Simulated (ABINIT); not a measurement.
# CsSnBr3 (Pm-3m): G0W0 in ABINIT against the wavefunction cutoff in GW

Aim: move the wavefunction cutoff in GW of a G0W0 run on CsSnBr3 (Pm-3m) over a wide range.

Method: PBE and many-body steps on it, plane waves, in ABINIT 10.8.3.

Report form: the programs' logs are mostly left out.

## Step 1: The starting structure

Symmetry: Pm-3m, No. 221, cubic system. Conventional cell: a = 5.839 Å, b = 5.839 Å, c = 5.839 Å, α = 90.00°, β = 90.00°, γ = 90.00°. Cs has 12 Br at 4.13 Å nearest. Sn has 6 Br at 2.92 Å nearest. Nearest to Br lie 2 Sn at 2.92 Å and 4 Cs at 4.13 Å. Farther neighbours and most contacts between anions are not listed.

Coordinates:

```cif
data_structure
_symmetry_space_group_name_H-M 'Pm-3m'
_symmetry_Int_Tables_number 221
_cell_length_a 5.8390
_cell_length_b 5.8390
_cell_length_c 5.8390
_cell_angle_alpha 90.000
_cell_angle_beta 90.000
_cell_angle_gamma 90.000
_cell_volume 199.07
loop_
_atom_site_label
_atom_site_type_symbol
_atom_site_symmetry_multiplicity
_atom_site_Wyckoff_symbol
_atom_site_fract_x
_atom_site_fract_y
_atom_site_fract_z
_atom_site_occupancy
Cs1 Cs 1 a 0.00000 0.00000 0.00000 1
Sn1 Sn 1 b 0.50000 0.50000 0.50000 1
Br1 Br 3 c 0.50000 0.00000 0.50000 1
```

The cell and positions are those that the Materials Project relaxed with its own functionals (PBE, PBE+U or r2SCAN), kept fixed. Spin-orbit coupling is left out unless a step names it.

## Step 2: Screening, 2×2×2 mesh, 172 bands, screening to 130.6 eV

This step: ABINIT 10.8.3; RPA screening on PBE, plane waves, norm-conserving pseudopotentials.

The RPA dielectric matrix is built and inverted for each q.

Input file run.abi:

```
acell 3*1.0 Angstrom
rprim 
  5.839005610000 0.000000000000 0.000000000000
  0.000000000000 5.839005610000 0.000000000000
  0.000000000000 0.000000000000 5.839005610000
ntypat 3
znucl 55 50 35
natom 5
typat 1 2 3 3 3
xred 
  0.000000000000 0.000000000000 0.000000000000
  0.500000000000 0.500000000000 0.500000000000
  0.500000000000 0.000000000000 0.500000000000
  0.500000000000 0.500000000000 0.000000000000
  0.000000000000 0.500000000000 0.500000000000
pp_dirpath "pseudos"
pseudos "Cs.upf, Sn.upf, Br.upf"
ecut 32
ngkpt 2 2 2
nshiftk 1
shiftk 0 0 0
kptopt 1
chksymbreak 0
istwfk *1
occopt 1
irdwfk 1
optdriver 3
nband 172
ecuteps 4.8
inclvkb 2
awtr 1
symchi 1
ecutwfn 9.6
indata_prefix "in"
outdata_prefix "out"
tmpdata_prefix "tmp"
```

Launch:

```sh
OMP_NUM_THREADS=1 mpirun -n 8 abinit run.abi > log
```

It took 20 s on 8 MPI ranks of Intel Xeon Platinum 8488C (Sapphire Rapids), shared host; peak memory 1.3 GiB; 2.6 min of CPU time.

This step gave:

```
ε∞ with local fields, on this mesh, along the program's q direction : 107.8
the same without local fields                                       : 136.5
plasma frequency                                                    : 17.28 eV
plane waves in the screening matrix                                 : 691
```

Local fields lower ε∞ by 21 %. The value itself is an artefact of the mesh, where one narrow direct gap carries too much weight.

## Step 3: 9.6 Ha

This step: G0W0 on PBE, plane waves, norm-conserving pseudopotentials.

Edit run.abi of step 2 so:

```diff
@@ -26,8 +26,17 @@
 irdwfk 1
-optdriver 3
+optdriver 4
 nband 172
+gwcalctyp 0
+ecutsigx 9.6
+symsigma 1
+nkptgw 2
+kptgw 
+  0.5000000000 0.5000000000 0.5000000000
+  0.0000000000 0.0000000000 0.0000000000
+bdgw 
+  19 25
+  20 25
 ecuteps 4.8
-inclvkb 2
-awtr 1
-symchi 1
+irdscr 1
+ppmodel 1
 ecutwfn 9.6
```

Elapsed: 30 s, on 8 MPI ranks; peak memory 1.9 GiB.

Numbers from this step:

| Property | Result |
| --- | --- |
| G0W0 gap on the points computed | 1.023 eV |
| starting gap on the mesh | 0.5042 eV |
| k of the valence top | 0.5, 0.5, 0.5 |
| k of the conduction bottom | 0.5, 0.5, 0.5 |
| Z at the valence top | 0.779 |
| Z at the conduction bottom | 0.792 |
| least direct G0W0 gap on the computed points | 1.023 eV |

## Step 4: Screening, 2×2×2 mesh, 172 bands, screening to 130.6 eV

This step: RPA screening on PBE, plane waves, norm-conserving pseudopotentials.

Edit run.abi of step 3 so:

```diff
@@ -26,18 +26,9 @@
 irdwfk 1
-optdriver 4
+optdriver 3
 nband 172
-gwcalctyp 0
-ecutsigx 9.6
-symsigma 1
-nkptgw 2
-kptgw 
-  0.5000000000 0.5000000000 0.5000000000
-  0.0000000000 0.0000000000 0.0000000000
-bdgw 
-  19 25
-  20 25
 ecuteps 4.8
-irdscr 1
-ppmodel 1
-ecutwfn 9.6
+inclvkb 2
+awtr 1
+symchi 1
+ecutwfn 16
 indata_prefix "in"
```

Run time: 25 s. Hardware: 8 MPI ranks; peak memory 1.9 GiB; 3.2 min of CPU time.

Numbers from this step:

```yaml
eps_infinity_with_local_fields_on_this_mesh_along_the_program_s_q_direction: 108.3
the_same_without_local_fields: 137.1
plasma_frequency: 17.44 eV
plane_waves_in_the_screening_matrix: 691
```

## Step 5: 16 Ha

The self-energy is evaluated for the states that the input lists, and the levels follow from it, in one-shot runs by the linearised quasiparticle equation.

This step: G0W0 on PBE, plane waves, norm-conserving pseudopotentials.

Edit run.abi of step 4 so:

```diff
@@ -26,8 +26,17 @@
 irdwfk 1
-optdriver 3
+optdriver 4
 nband 172
+gwcalctyp 0
+ecutsigx 16
+symsigma 1
+nkptgw 2
+kptgw 
+  0.5000000000 0.5000000000 0.5000000000
+  0.0000000000 0.0000000000 0.0000000000
+bdgw 
+  19 25
+  20 25
 ecuteps 4.8
-inclvkb 2
-awtr 1
-symchi 1
+irdscr 1
+ppmodel 1
 ecutwfn 16
```

The job ended after 30 s (8 MPI ranks; peak memory 2.3 GiB).

This step gave:

```
G0W0 gap on the points computed              : 0.9950 eV
starting gap on the mesh                     : 0.5042 eV
k of the valence top                         : 0.5, 0.5, 0.5
k of the conduction bottom                   : 0.5, 0.5, 0.5
Z at the valence top                         : 0.779
Z at the conduction bottom                   : 0.792
least direct G0W0 gap on the computed points : 0.9950 eV
```

The gap on the mesh goes from 0.50 eV to 1.00 eV, a correction of +0.49 eV.

## Step 6: Screening, 2×2×2 mesh, 172 bands, screening to 130.6 eV

This step: RPA screening on PBE, plane waves, norm-conserving pseudopotentials.

Edit run.abi of step 5 so:

```diff
@@ -26,18 +26,9 @@
 irdwfk 1
-optdriver 4
+optdriver 3
 nband 172
-gwcalctyp 0
-ecutsigx 16
-symsigma 1
-nkptgw 2
-kptgw 
-  0.5000000000 0.5000000000 0.5000000000
-  0.0000000000 0.0000000000 0.0000000000
-bdgw 
-  19 25
-  20 25
 ecuteps 4.8
-irdscr 1
-ppmodel 1
-ecutwfn 16
+inclvkb 2
+awtr 1
+symchi 1
+ecutwfn 24
 indata_prefix "in"
```

It took 37 s on 8 MPI ranks; peak memory 2.5 GiB.

Numbers from this step:

```yaml
eps_infinity_with_local_fields_on_this_mesh_along_the_program_s_q_direction: 108.3
the_same_without_local_fields: 137.2
plasma_frequency: 17.46 eV
plane_waves_in_the_screening_matrix: 691
```

## Step 7: 24 Ha

This step: G0W0 on PBE, plane waves, norm-conserving pseudopotentials.

Edit run.abi of step 6 so:

```diff
@@ -26,8 +26,17 @@
 irdwfk 1
-optdriver 3
+optdriver 4
 nband 172
+gwcalctyp 0
+ecutsigx 24
+symsigma 1
+nkptgw 2
+kptgw 
+  0.5000000000 0.5000000000 0.5000000000
+  0.0000000000 0.0000000000 0.0000000000
+bdgw 
+  19 25
+  20 25
 ecuteps 4.8
-inclvkb 2
-awtr 1
-symchi 1
+irdscr 1
+ppmodel 1
 ecutwfn 24
```

Elapsed: 34 s, on 8 MPI ranks; peak memory 2.7 GiB; 4.6 min of CPU time.

This step gave:

| Property | Result |
| --- | --- |
| G0W0 gap on the points computed | 0.964 eV |
| starting gap on the mesh | 0.5042 eV |
| k of the valence top | 0.5, 0.5, 0.5 |
| k of the conduction bottom | 0.5, 0.5, 0.5 |
| least direct G0W0 gap on the computed points | 0.964 eV |

Against the run before, the gap moves by −0.031 eV.

## Step 8: Screening, 2×2×2 mesh, 172 bands, screening to 130.6 eV

This step: RPA screening on PBE, plane waves, norm-conserving pseudopotentials.

Edit run.abi of step 7 so:

```diff
@@ -26,18 +26,8 @@
 irdwfk 1
-optdriver 4
+optdriver 3
 nband 172
-gwcalctyp 0
-ecutsigx 24
-symsigma 1
-nkptgw 2
-kptgw 
-  0.5000000000 0.5000000000 0.5000000000
-  0.0000000000 0.0000000000 0.0000000000
-bdgw 
-  19 25
-  20 25
 ecuteps 4.8
-irdscr 1
-ppmodel 1
-ecutwfn 24
+inclvkb 2
+awtr 1
+symchi 1
 indata_prefix "in"
```

Elapsed: 53 s, on 8 MPI ranks; peak memory 3.3 GiB; 7 min of CPU time.

Numbers from this step:

```yaml
eps_infinity_with_local_fields_on_this_mesh_along_the_program_s_q_direction: 108.3
the_same_without_local_fields: 137.2
plasma_frequency: 17.46 eV
plane_waves_in_the_screening_matrix: 691
```

## Step 9: 32 Ha

This step: G0W0 on PBE, plane waves, norm-conserving pseudopotentials.

Edit run.abi of step 8 so:

```diff
@@ -26,8 +26,17 @@
 irdwfk 1
-optdriver 3
+optdriver 4
 nband 172
+gwcalctyp 0
+ecutsigx 32
+symsigma 1
+nkptgw 2
+kptgw 
+  0.5000000000 0.5000000000 0.5000000000
+  0.0000000000 0.0000000000 0.0000000000
+bdgw 
+  19 25
+  20 25
 ecuteps 4.8
-inclvkb 2
-awtr 1
-symchi 1
+irdscr 1
+ppmodel 1
 indata_prefix "in"
```

Run time: 37 s. Hardware: 8 MPI ranks; peak memory 3.2 GiB; 4.9 min of CPU time.

Numbers from this step:

```
G0W0 gap on the points computed              : 0.964 eV
starting gap on the mesh                     : 0.5042 eV
k of the valence top                         : 0.5, 0.5, 0.5
k of the conduction bottom                   : 0.5, 0.5, 0.5
least direct G0W0 gap on the computed points : 0.964 eV
```

Against the run before, the gap moves by +0.000 eV.

## Step 10: The runs together

Times are wall times on 8 MPI ranks of Intel Xeon Platinum 8488C (Sapphire Rapids), shared host, good to a factor of about two. A run's time includes the screening step that it read.

```tsv
run	mesh	bands	screening cutoff (eV)	DFT gap (eV)	gap on the mesh (eV)	direct (eV)	ε∞ used	time
9.6 Ha	2×2×2	172	130.6	0.504	1.023	1.023	107.78	50 s
16 Ha	2×2×2	172	130.6	0.504	0.995	0.995	108.27	55 s
24 Ha	2×2×2	172	130.6	0.504	0.964	0.964	108.30	71 s
32 Ha	2×2×2	172	130.6	0.504	0.964	0.964	108.31	90 s
```

## Step 11: What came out

- 9.6 Ha: 1.023 eV
- 16 Ha: 0.995 eV
- 24 Ha: 0.964 eV
- 32 Ha: 0.964 eV
- known limits: not at the basis limit; exchange with frozen shells missing; screening runs away on this mesh; no spin-orbit coupling; coarse k mesh

The setting moved: wavefunction cutoff in GW. From 9.6 Ha to 32 Ha the gap moves by −0.06 eV. It holds to 0.03 eV from 24 Ha on. Bands and screening cutoff are coupled, so a series along one setting does not show full convergence. The exchange cutoff follows the wavefunction cutoff here. Bands and cutoff are finite, so the gap is not at the basis limit. The miss can reach some tenths of an eV and take either sign; the mesh is an error of its own. In the G0W0 runs levels were corrected at 2 k points alone, so a gap called «on the mesh» is the least over those, and an edge elsewhere would be missed. The 2×2×2 mesh is coarse for this cell, which bears on the long-range parts of exchange and screening. This is the ideal cubic cell; many perovskites, halides above all, are cubic only on average, and local tilts or off-centring can widen the gap. The norm-conserving file of at least one element keeps a d shell over frozen s and p shells of the same row. Exchange with those shells is missing from the self-energy, an error of 0.3 to 0.9 eV in cases checked, whose sign depends on which edge lies on those atoms. For the PBE start: On this mesh the RPA ε∞ passes 90, more than nearly any semiconductor shows; a coarse mesh does this where one point with a narrow direct gap carries much weight. The screening is then too strong, and the G0W0 gap should not be taken as the material's. The many-body steps are scalar-relativistic: spin-orbit coupling is not in them.

[Paths, hosts, dates, memory and timing lines, banners, echoed tables and standing remarks are left out of the program output.]

[Logs are printed without paths, hosts, clocks, repeated set-up lines and the standing remarks that a program may print on its own settings, such as how far it seeks lower states.]

[Runs of the session that timed out or met a known fault of the program may be left out.]

[Hosts, paths, dates, database ids (printed as entryN), source tags and the programs' standing remarks are cut or masked in the printed files.]

[G0W0 gaps are taken among the corrected bands and points alone; a level outside them can change the order at an edge.]

[Where the unnamed code stands beside ABINIT at settings called matched, ABINIT's density can come from a denser mesh and the files from another edition; pairs whose starting gaps differed by over 0.03 eV were left out, so agreement reads better than it is.]
